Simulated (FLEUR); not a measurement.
# Collinear magnetic orders of MnRh with FLEUR

Wanted: the moments of MnRh and the energy of each order that was tried.

Calculated with FLEUR MaX-R8.1; PBE; all-electron FLAPW, Dirac cores, scalar-relativistic bands.

Report form: the programs' logs are mostly left out.

## (1) The starting structure

The structure is cubic, space group Pm-3m (No. 221). Conventional cell: a = 3.044 Å, b = 3.044 Å, c = 3.044 Å, α = 90.00°, β = 90.00°, γ = 90.00°. Nearest to Mn lie 8 Rh at 2.64 Å. Nearest to Rh lie 8 Mn at 2.64 Å. Farther neighbours are not listed.

Coordinates:

```cif
data_structure
_symmetry_space_group_name_H-M 'P 1'
_symmetry_Int_Tables_number 1
_cell_length_a 3.0440
_cell_length_b 3.0440
_cell_length_c 3.0440
_cell_angle_alpha 90.000
_cell_angle_beta 90.000
_cell_angle_gamma 90.000
_cell_volume 28.21
loop_
_atom_site_label
_atom_site_type_symbol
_atom_site_fract_x
_atom_site_fract_y
_atom_site_fract_z
_atom_site_occupancy
Mn1 Mn 0.00000 0.00000 0.00000 1
Rh2 Rh 0.50000 0.50000 0.50000 1
```

## (2) Start 1: ferro +

The parallel start comes first: it shows whether parallel moments hold.

inpgen writes inp.xml from crystal.txt; cutoffs, mixing, functional, smearing and local orbitals are then set in the file. The k list default-1 (kpts.xml, not shown) is a Γ-centred 10×10×10 mesh; where the ranks do not divide the number of points, some are split in two of half the weight.

Input file inp.xml:

```
<?xml version="1.0" encoding="UTF-8" standalone="no"?>
<fleurInput fleurInputVersion="0.39">
   <comment>
      MnRh
   </comment>
   <calculationSetup>
      <cutoffs Kmax="3.6" Gmax="10.8" GmaxXC="10.8" numbands="0"/>
      <scfLoop itmax="90" minDistance="0.00002" maxIterBroyd="15" imix="Anderson" alpha="0.05" precondParam="0.0" spinf="2.0" sdNocoIR="T"/>
      <coreElectrons ctail="T" frcor="F" kcrel="0" coretail_lmax="0"/>
      <xcFunctional name="pbe" relativisticCorrections="F"/>
      <magnetism jspins="2"/>
      <soc l_soc="F" theta="0.0" phi="0.0" spav="F"/>
      <expertModes spex="0" secvar="F"/>
      <geometryOptimization l_f="F" forcealpha="1.0" forcemix="BFGS" epsdisp="0.00001" epsforce="0.00001"/>
      <ldaU l_linMix="F" mixParam="0.05" spinf="1.0"/>
   </calculationSetup>
   <cell>
      <bzIntegration valenceElectrons="30.0" mode="hist" fermiSmearingEnergy="0.00110248">
         <kPointListSelection listName="default-1"/>
         <xi:include xmlns:xi="http://www.w3.org/2001/XInclude" href="kpts.xml"> </xi:include>
      </bzIntegration>
      <xi:include xmlns:xi="http://www.w3.org/2001/XInclude" href="sym.xml"> </xi:include>
      <bulkLattice scale="1.0">
         <bravaisMatrix>
            <row-1>    5.7523263232824000     0.0000000000000000     0.0000000000000000</row-1>
            <row-2>    0.0000000000000000     5.7523263232824000     0.0000000000000000</row-2>
            <row-3>    0.0000000000000000     0.0000000000000000     5.7523263232824000</row-3>
         </bravaisMatrix>
      </bulkLattice>
   </cell>
   <atomSpecies>
      <species name="Manganese 3.500" element="Mn" atomicNumber="25">
         <mtSphere radius="2.43" gridPoints="803" logIncrement="0.015"/>
         <atomicCutoffs lmax="10" lnonsphr="8"/>
         <electronConfig flipSpins="F">
            <coreConfig>(1s1/2) (2s1/2) (2p1/2) (2p3/2)</coreConfig>
            <valenceConfig>(3s1/2) (3p1/2) (3p3/2) (4s1/2) (3d3/2) (3d5/2)</valenceConfig>
            <stateOccupation state="(3d3/2)" spinUp="1.25" spinDown="0.75"/>
            <stateOccupation state="(3d5/2)" spinUp="3.0" spinDown="0.0"/>
         </electronConfig>
         <energyParameters s="4" p="4" d="3" f="4"/>
         <lo type="SCLO" l="0" n="3" eDeriv="0"/>
         <lo type="SCLO" l="1" n="3" eDeriv="0"/>
      </species>
      <species name="Rhodium (Rh)" element="Rh" atomicNumber="45">
         <mtSphere radius="2.43" gridPoints="803" logIncrement="0.016"/>
         <atomicCutoffs lmax="10" lnonsphr="8"/>
         <electronConfig flipSpins="F">
            <coreConfig>(1s1/2) (2s1/2) (2p1/2) (2p3/2) (3s1/2) (3p1/2) (3p3/2) (4s1/2) (3d3/2) (3d5/2)</coreConfig>
            <valenceConfig>(4p1/2) (4p3/2) (5s1/2) (4d3/2) (4d5/2)</valenceConfig>
            <stateOccupation state="(5s1/2)" spinUp="0.500000" spinDown="0.500000"/>
            <stateOccupation state="(4d3/2)" spinUp="1.600000" spinDown="1.600000"/>
            <stateOccupation state="(4d5/2)" spinUp="2.400000" spinDown="2.400000"/>
         </electronConfig>
         <energyParameters s="5" p="5" d="4" f="4"/>
         <lo type="SCLO" l="1" n="4" eDeriv="0"/>
      </species>
   </atomSpecies>
   <atomGroups>
      <atomGroup species="Manganese 3.500">
         <relPos label="                   1">.0000000000 .0000000000 .0000000000</relPos>
         <force calculate="T" relaxXYZ="TTT"/>
      </atomGroup>
      <atomGroup species="Rhodium (Rh)">
         <relPos label="                   2">1.000/2.000 1.000/2.000 1.000/2.000</relPos>
         <force calculate="T" relaxXYZ="TTT"/>
      </atomGroup>
   </atomGroups>
   <output dos="F" band="F" slice="F">
      <bandDOS minEnergy="-.5*Htr" maxEnergy="0.5*Htr" sigma="0.015" storeEVData="T"/>
      <plotting iplot="0" polar="F">
         <plot TwoD="T" vec1="  1.0  0.0  0.0" vec2="  0.0  1.0  0.0" vec3="  0.0  0.0  1.0" zero="  0.0  0.0  0.0" file="plot"/>
      </plotting>
      <moessbauerParams electricFieldGradient="F" isomerShift="F" coreHyperfine="F" valenceHyperfine="F"/>
   </output>
</fleurInput>
```

Input file crystal.txt:

```
MnRh
&input film=F cartesian=F /
3.04400000000  0.00000000000  0.00000000000
0.00000000000  3.04400000000  0.00000000000
0.00000000000  0.00000000000  3.04400000000
1.8897261246
1.0 1.0 1.0

2
25 0.00000000000  0.00000000000  0.00000000000 : 3.500
45 0.50000000000  0.50000000000  0.50000000000

&kpt div1=10 div2=10 div3=10 gamma=T /
```

On the command line:

```bash
> OMP_NUM_THREADS=1 inpgen -f crystal.txt > inpgen.log  # inp.xml is then edited as shown
> OMP_NUM_THREADS=1 mpirun -n 4 fleur_MPI > fleur.log
```

Elapsed: 12 s, on 4 MPI ranks of Intel Xeon 6975P-C (Granite Rapids), shared host; peak memory 0.26 GiB; 49 s of CPU time.

This step gave:

```yaml
free_energy: -161742.7688 eV
program_s_band_gap_on_this_mesh_in_a_metal_only_a_level_spacing: 0 eV
magnetization: 4.117 μB
final_state: ferromagnetic
largest_moment: 3.539 μB
```

After 24 cycles the largest moment stands at 3.54 μB.

## (3) Run 2 (antiferro q=(1/2,1/2,1/2) +-)

Reversing part of the moments tests the sign of the couplings between them.

This order needs a doubled cell of 4 atoms. The mesh is halved along the doubled vector, so that both cells sample the same points. The k list default-1 (kpts.xml, not shown) is a Γ-centred 5×10×10 mesh.

inp.xml, as its differences from that of step 2:

```diff
@@ -17,3 +17,3 @@
    <cell>
-      <bzIntegration valenceElectrons="30.0" mode="hist" fermiSmearingEnergy="0.00110248">
+      <bzIntegration valenceElectrons="60.0" mode="hist" fermiSmearingEnergy="0.00110248">
          <kPointListSelection listName="default-1"/>
@@ -24,5 +24,5 @@
          <bravaisMatrix>
-            <row-1>    5.7523263232824000     0.0000000000000000     0.0000000000000000</row-1>
-            <row-2>    0.0000000000000000     5.7523263232824000     0.0000000000000000</row-2>
-            <row-3>    0.0000000000000000     0.0000000000000000     5.7523263232824000</row-3>
+            <row-1>   11.5046526465648000     0.0000000000000000     0.0000000000000000</row-1>
+            <row-2>    5.7523263232824000     5.7523263232824000     0.0000000000000000</row-2>
+            <row-3>    5.7523263232824000     0.0000000000000000     5.7523263232824000</row-3>
          </bravaisMatrix>
@@ -39,2 +39,15 @@
             <stateOccupation state="(3d5/2)" spinUp="3.0" spinDown="0.0"/>
+         </electronConfig>
+         <energyParameters s="4" p="4" d="3" f="4"/>
+         <lo type="SCLO" l="0" n="3" eDeriv="0"/>
+         <lo type="SCLO" l="1" n="3" eDeriv="0"/>
+      </species>
+      <species name="Manganese -3.500" element="Mn" atomicNumber="25">
+         <mtSphere radius="2.43" gridPoints="803" logIncrement="0.015"/>
+         <atomicCutoffs lmax="10" lnonsphr="8"/>
+         <electronConfig flipSpins="F">
+            <coreConfig>(1s1/2) (2s1/2) (2p1/2) (2p3/2)</coreConfig>
+            <valenceConfig>(3s1/2) (3p1/2) (3p3/2) (4s1/2) (3d3/2) (3d5/2)</valenceConfig>
+            <stateOccupation state="(3d3/2)" spinUp="0.75" spinDown="1.25"/>
+            <stateOccupation state="(3d5/2)" spinUp="0.0" spinDown="3.0"/>
          </electronConfig>
@@ -63,4 +76,9 @@
       </atomGroup>
+      <atomGroup species="Manganese -3.500">
+         <relPos label="                   2">1.000/2.000 .0000000000 .0000000000</relPos>
+         <force calculate="T" relaxXYZ="TTT"/>
+      </atomGroup>
       <atomGroup species="Rhodium (Rh)">
-         <relPos label="                   2">1.000/2.000 1.000/2.000 1.000/2.000</relPos>
+         <relPos label="                   3">-1.000/4.000 1.000/2.000 1.000/2.000</relPos>
+         <relPos label="                   4">1.000/4.000 1.000/2.000 1.000/2.000</relPos>
          <force calculate="T" relaxXYZ="TTT"/>
```

Input file crystal.txt:

```
MnRh
&input film=F cartesian=F /
6.08800000000  0.00000000000  0.00000000000
3.04400000000  3.04400000000  0.00000000000
3.04400000000  0.00000000000  3.04400000000
1.8897261246
1.0 1.0 1.0

4
25 0.00000000000  0.00000000000  0.00000000000 : 3.500
25 0.50000000000  0.00000000000  0.00000000000 : -3.500
45 0.75000000000  0.50000000000  0.50000000000
45 0.25000000000  0.50000000000  0.50000000000

&kpt div1=5 div2=10 div3=10 gamma=T /
```

It took 47 s on 4 MPI ranks; peak memory 0.33 GiB.

Spin moment in the muffin-tin sphere by atom:

```csv
atom,spin moment in the muffin-tin sphere (μB)
Mn1,3.63
Mn2,-3.63
Rh3,0.00
Rh4,0.00
```

This step gave:

- free energy: -323485.3745 eV
- program's band gap on this mesh (in a metal only a level spacing): 8.56e-8 eV
- magnetization: 0 μB
- final state: antiferromagnetic

It lies 81.6 meV a seeded atom over the first start, and its largest moment is 3.63 μB against 3.54 μB.

## (4) Start 3: antiferro q=(0,1/2,1/2) +-

Another pattern of signs weighs the neighbour shells otherwise.

The cell is doubled to 4 atoms to hold this order. The mesh is halved along the doubled vector, so that both cells sample the same points. The k list default-1 (kpts.xml, not shown) is a Γ-centred 10×5×10 mesh.

inp.xml, as its differences from that of step 3:

```diff
@@ -24,5 +24,5 @@
          <bravaisMatrix>
-            <row-1>   11.5046526465648000     0.0000000000000000     0.0000000000000000</row-1>
-            <row-2>    5.7523263232824000     5.7523263232824000     0.0000000000000000</row-2>
-            <row-3>    5.7523263232824000     0.0000000000000000     5.7523263232824000</row-3>
+            <row-1>    5.7523263232824000     0.0000000000000000     0.0000000000000000</row-1>
+            <row-2>    0.0000000000000000    11.5046526465648000     0.0000000000000000</row-2>
+            <row-3>    0.0000000000000000     5.7523263232824000     5.7523263232824000</row-3>
          </bravaisMatrix>
@@ -77,3 +77,3 @@
       <atomGroup species="Manganese -3.500">
-         <relPos label="                   2">1.000/2.000 .0000000000 .0000000000</relPos>
+         <relPos label="                   2">.0000000000 1.000/2.000 .0000000000</relPos>
          <force calculate="T" relaxXYZ="TTT"/>
@@ -81,4 +81,4 @@
       <atomGroup species="Rhodium (Rh)">
-         <relPos label="                   3">-1.000/4.000 1.000/2.000 1.000/2.000</relPos>
-         <relPos label="                   4">1.000/4.000 1.000/2.000 1.000/2.000</relPos>
+         <relPos label="                   3">1.000/2.000 .0000000000 1.000/2.000</relPos>
+         <relPos label="                   4">1.000/2.000 1.000/2.000 1.000/2.000</relPos>
          <force calculate="T" relaxXYZ="TTT"/>
```

Input file crystal.txt:

```
MnRh
&input film=F cartesian=F /
3.04400000000  0.00000000000  0.00000000000
0.00000000000  6.08800000000  0.00000000000
0.00000000000  3.04400000000  3.04400000000
1.8897261246
1.0 1.0 1.0

4
25 0.00000000000  0.00000000000  0.00000000000 : 3.500
25 0.00000000000  0.50000000000  0.00000000000 : -3.500
45 0.50000000000  0.00000000000  0.50000000000
45 0.50000000000  0.50000000000  0.50000000000

&kpt div1=10 div2=5 div3=10 gamma=T /
```

It took 65 s on 4 MPI ranks; peak memory 0.38 GiB.

Spin moment in the muffin-tin sphere by atom:

```csv
atom,spin moment in the muffin-tin sphere (μB)
Mn1,3.66
Mn2,-3.66
Rh3,0.00
Rh4,0.00
```

Read from the output:

```
free energy                                                       : -323485.5028 eV
program's band gap on this mesh (in a metal only a level spacing) : 2.07e-7 eV
magnetization                                                     : 0 μB
final state                                                       : antiferromagnetic
```

It lies 17.5 meV a seeded atom over the first start, and its largest moment is 3.66 μB against 3.54 μB.

## (5) Order 4, typed as antiferro q=(0,0,1/2) +-

An opposed order shows whether neighbours prefer unlike signs.

This order needs a doubled cell of 4 atoms. The mesh is halved along the doubled vector, so that both cells sample the same points. The k list default-1 (kpts.xml, not shown) is a Γ-centred 10×10×5 mesh.

inp.xml, as its differences from that of step 4:

```diff
@@ -25,4 +25,4 @@
             <row-1>    5.7523263232824000     0.0000000000000000     0.0000000000000000</row-1>
-            <row-2>    0.0000000000000000    11.5046526465648000     0.0000000000000000</row-2>
-            <row-3>    0.0000000000000000     5.7523263232824000     5.7523263232824000</row-3>
+            <row-2>    0.0000000000000000     5.7523263232824000     0.0000000000000000</row-2>
+            <row-3>    0.0000000000000000     0.0000000000000000    11.5046526465648000</row-3>
          </bravaisMatrix>
@@ -77,3 +77,3 @@
       <atomGroup species="Manganese -3.500">
-         <relPos label="                   2">.0000000000 1.000/2.000 .0000000000</relPos>
+         <relPos label="                   2">.0000000000 .0000000000 1.000/2.000</relPos>
          <force calculate="T" relaxXYZ="TTT"/>
@@ -81,4 +81,4 @@
       <atomGroup species="Rhodium (Rh)">
-         <relPos label="                   3">1.000/2.000 .0000000000 1.000/2.000</relPos>
-         <relPos label="                   4">1.000/2.000 1.000/2.000 1.000/2.000</relPos>
+         <relPos label="                   3">1.000/2.000 1.000/2.000 1.000/4.000</relPos>
+         <relPos label="                   4">1.000/2.000 1.000/2.000 -1.000/4.000</relPos>
          <force calculate="T" relaxXYZ="TTT"/>
```

Input file crystal.txt:

```
MnRh
&input film=F cartesian=F /
3.04400000000  0.00000000000  0.00000000000
0.00000000000  3.04400000000  0.00000000000
0.00000000000  0.00000000000  6.08800000000
1.8897261246
1.0 1.0 1.0

4
25 0.00000000000  0.00000000000  0.00000000000 : 3.500
25 0.00000000000  0.00000000000  0.50000000000 : -3.500
45 0.50000000000  0.50000000000  0.25000000000
45 0.50000000000  0.50000000000  0.75000000000

&kpt div1=10 div2=10 div3=5 gamma=T /
```

Elapsed: 33 s, on 4 MPI ranks; peak memory 0.33 GiB.

This step gave:

```
free energy                                                       : -323485.3301 eV
program's band gap on this mesh (in a metal only a level spacing) : 0.001135 eV
magnetization                                                     : 0 μB
final state                                                       : antiferromagnetic
largest moment                                                    : 3.646 μB
```

It lies 104 meV a seeded atom over the first start, and its largest moment is 3.65 μB against 3.54 μB.

## (6) Start 5: no spin polarisation

A spinless run gives the zero against which the gain from the moments is read.

The k list default-1 (kpts.xml, not shown) is a Γ-centred 10×10×10 mesh.

inp.xml, as its differences from that of step 5:

```diff
@@ -10,3 +10,3 @@
       <xcFunctional name="pbe" relativisticCorrections="F"/>
-      <magnetism jspins="2"/>
+      <magnetism jspins="1"/>
       <soc l_soc="F" theta="0.0" phi="0.0" spav="F"/>
@@ -17,3 +17,3 @@
    <cell>
-      <bzIntegration valenceElectrons="60.0" mode="hist" fermiSmearingEnergy="0.00110248">
+      <bzIntegration valenceElectrons="30.0" mode="hist" fermiSmearingEnergy="0.00110248">
          <kPointListSelection listName="default-1"/>
@@ -26,3 +26,3 @@
             <row-2>    0.0000000000000000     5.7523263232824000     0.0000000000000000</row-2>
-            <row-3>    0.0000000000000000     0.0000000000000000    11.5046526465648000</row-3>
+            <row-3>    0.0000000000000000     0.0000000000000000     5.7523263232824000</row-3>
          </bravaisMatrix>
@@ -31,3 +31,3 @@
    <atomSpecies>
-      <species name="Manganese 3.500" element="Mn" atomicNumber="25">
+      <species name="Manganese (Mn)" element="Mn" atomicNumber="25">
          <mtSphere radius="2.43" gridPoints="803" logIncrement="0.015"/>
@@ -37,17 +37,4 @@
             <valenceConfig>(3s1/2) (3p1/2) (3p3/2) (4s1/2) (3d3/2) (3d5/2)</valenceConfig>
-            <stateOccupation state="(3d3/2)" spinUp="1.25" spinDown="0.75"/>
-            <stateOccupation state="(3d5/2)" spinUp="3.0" spinDown="0.0"/>
-         </electronConfig>
-         <energyParameters s="4" p="4" d="3" f="4"/>
-         <lo type="SCLO" l="0" n="3" eDeriv="0"/>
-         <lo type="SCLO" l="1" n="3" eDeriv="0"/>
-      </species>
-      <species name="Manganese -3.500" element="Mn" atomicNumber="25">
-         <mtSphere radius="2.43" gridPoints="803" logIncrement="0.015"/>
-         <atomicCutoffs lmax="10" lnonsphr="8"/>
-         <electronConfig flipSpins="F">
-            <coreConfig>(1s1/2) (2s1/2) (2p1/2) (2p3/2)</coreConfig>
-            <valenceConfig>(3s1/2) (3p1/2) (3p3/2) (4s1/2) (3d3/2) (3d5/2)</valenceConfig>
-            <stateOccupation state="(3d3/2)" spinUp="0.75" spinDown="1.25"/>
-            <stateOccupation state="(3d5/2)" spinUp="0.0" spinDown="3.0"/>
+            <stateOccupation state="(3d3/2)" spinUp="1.000000" spinDown="1.000000"/>
+            <stateOccupation state="(3d5/2)" spinUp="1.500000" spinDown="1.500000"/>
          </electronConfig>
@@ -72,3 +59,3 @@
    <atomGroups>
-      <atomGroup species="Manganese 3.500">
+      <atomGroup species="Manganese (Mn)">
          <relPos label="                   1">.0000000000 .0000000000 .0000000000</relPos>
@@ -76,9 +63,4 @@
       </atomGroup>
-      <atomGroup species="Manganese -3.500">
-         <relPos label="                   2">.0000000000 .0000000000 1.000/2.000</relPos>
-         <force calculate="T" relaxXYZ="TTT"/>
-      </atomGroup>
       <atomGroup species="Rhodium (Rh)">
-         <relPos label="                   3">1.000/2.000 1.000/2.000 1.000/4.000</relPos>
-         <relPos label="                   4">1.000/2.000 1.000/2.000 -1.000/4.000</relPos>
+         <relPos label="                   2">1.000/2.000 1.000/2.000 1.000/2.000</relPos>
          <force calculate="T" relaxXYZ="TTT"/>
```

Input file crystal.txt:

```
MnRh
&input film=F cartesian=F /
3.04400000000  0.00000000000  0.00000000000
0.00000000000  3.04400000000  0.00000000000
0.00000000000  0.00000000000  3.04400000000
1.8897261246
1.0 1.0 1.0

2
25 0.00000000000  0.00000000000  0.00000000000
45 0.50000000000  0.50000000000  0.50000000000

&kpt div1=10 div2=10 div3=10 gamma=T /
```

Wall time 6.9 s (4 MPI ranks); peak memory 0.24 GiB; 27 s of CPU time.

Read from the output:

| Quantity | Value |
| --- | --- |
| free energy | -161741.4785 eV |
| program's band gap on this mesh (in a metal only a level spacing) | 0.004580 eV |
| final state | non-magnetic (no spin polarisation) |

It lies 1290 meV a seeded atom over the first start.

## (7) Energies of the orders

Free energies are divided by the number of seeded atoms, so that cells of unlike size compare. Wavevectors q in the names are fractions of the primitive cell's reciprocal vectors.

Orders:

```csv
start,final state,typed order kept,energy over the lowest (meV a seeded atom),largest sphere moment (μB),net moment (μB a primitive cell),mesh matched,CPU time (s)
ferro +,ferromagnetic,yes,0,3.539,4.117,yes,48.7
"antiferro q=(1/2,1/2,1/2) +-",antiferromagnetic,yes,81.58,3.627,0,yes,187.3
"antiferro q=(0,1/2,1/2) +-",antiferromagnetic,yes,17.46,3.663,0,yes,258.9
"antiferro q=(0,0,1/2) +-",antiferromagnetic,yes,103.8,3.646,0,yes,132.1
no spin polarisation,non-magnetic,-,1290,0,0,yes,26.68
```

[end of part 1 of 2]

[Logs and program files are shortened in this print: banners, set-up blocks, solver, clock and traceback lines can be left out without a mark of their own.]

[Logs are printed without paths, hosts, clocks, repeated set-up lines and the standing remarks that a program may print on its own settings, such as how far it seeks lower states.]

[Hosts, paths, dates, database ids (printed as entryN), source tags and the programs' standing remarks are cut or masked in the printed files.]

[Where a cell is said to come from a database of computed structures, the database is the Materials Project.]
